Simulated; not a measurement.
An input for the program (LiGaO2 (Pna2_1)):

```yaml
crystal:
  lattice:
    - [5.395, 0.0, 0.0]
    - [0.0, 6.367, 0.0]
    - [0.0, 0.0, 5.005]
  atoms:
    - { symbol: Li, position: [0.418, 0.128, 0.51] }
    - { symbol: Li, position: [0.582, 0.872, 0.01] }
    - { symbol: Li, position: [0.082, 0.628, 0.01] }
    - { symbol: Li, position: [0.918, 0.372, 0.51] }
    - { symbol: Ga, position: [0.08226, 0.12627, 0.0] }
    - { symbol: Ga, position: [0.91774, 0.87373, 0.5] }
    - { symbol: Ga, position: [0.41774, 0.62627, 0.5] }
    - { symbol: Ga, position: [0.58226, 0.37373, 0.0] }
    - { symbol: O, position: [0.0682, 0.1117, 0.3695] }
    - { symbol: O, position: [0.9318, 0.8883, 0.8695] }
    - { symbol: O, position: [0.4318, 0.6117, 0.8695] }
    - { symbol: O, position: [0.5682, 0.3883, 0.3695] }
    - { symbol: O, position: [0.4069, 0.1376, 0.8937] }
    - { symbol: O, position: [0.5931, 0.8624, 0.3937] }
    - { symbol: O, position: [0.0931, 0.6376, 0.3937] }
    - { symbol: O, position: [0.9069, 0.3624, 0.8937] }
kpoints:
  mp_grid: { grid: [4, 2, 4] }
  band_path:
    path:
      - [0.0, 0.0, 0.0]
      - [0.5, 0.0, 0.0]
      - [0.5, 0.5, 0.0]
      - [0.0, 0.5, 0.0]
      - [0.0, 0.0, 0.5]
      - [0.5, 0.0, 0.5]
      - [0.5, 0.5, 0.5]
      - [0.0, 0.5, 0.5]
    npoints: 1
hamiltonian:
  xc: pbe0
  pseudopotentials: { kind: paw, paw: { folder: soft_1 } }
scf:
  occupations: { method: fixed }
  n_extra_bands: 9
output:
  eigenvalues: true
  write_density: true
  write_potential: true
  elf: true
  volumetric_format: npy
```

```sh
dft run input.yaml --threads 3 --pin off --max-ram 92160MiB --backend cuda --events-out ev --progress --plain --runs-dir out --devices 1 --max-vram 13GiB
```

Q: Estimate wall time and host memory on 1 × NVIDIA H100 80GB HBM3 (shared by 6 runs) with 3 threads of AMD EPYC 7R13 (Zen 3), shared host.

It took 61 s; on shared hardware allow 30 s to 2 min. Peak host memory was 1.7 GiB. The sizes that set the cost: 3371 plane waves a state, 18 irreducible k points and 17 SCF cycles.

Exact exchange couples every pair of k points and filled bands, so it costs far more than a semilocal run.

[Paths, hosts, dates, memory and timing lines, banners, echoed tables and standing remarks are left out of the program output.]

[Logs are printed without paths, hosts, clocks, repeated set-up lines and the standing remarks that a program may print on its own settings, such as how far it seeks lower states.]

[Runs of the session that timed out or met a known fault of the program may be left out.]

[Cells called generated may have been cut or substituted from an entry of the Crystallography Open Database or the Materials Project.]

[Hosts, paths, dates, database ids (printed as entryN), source tags and the programs' standing remarks are cut or masked in the printed files.]
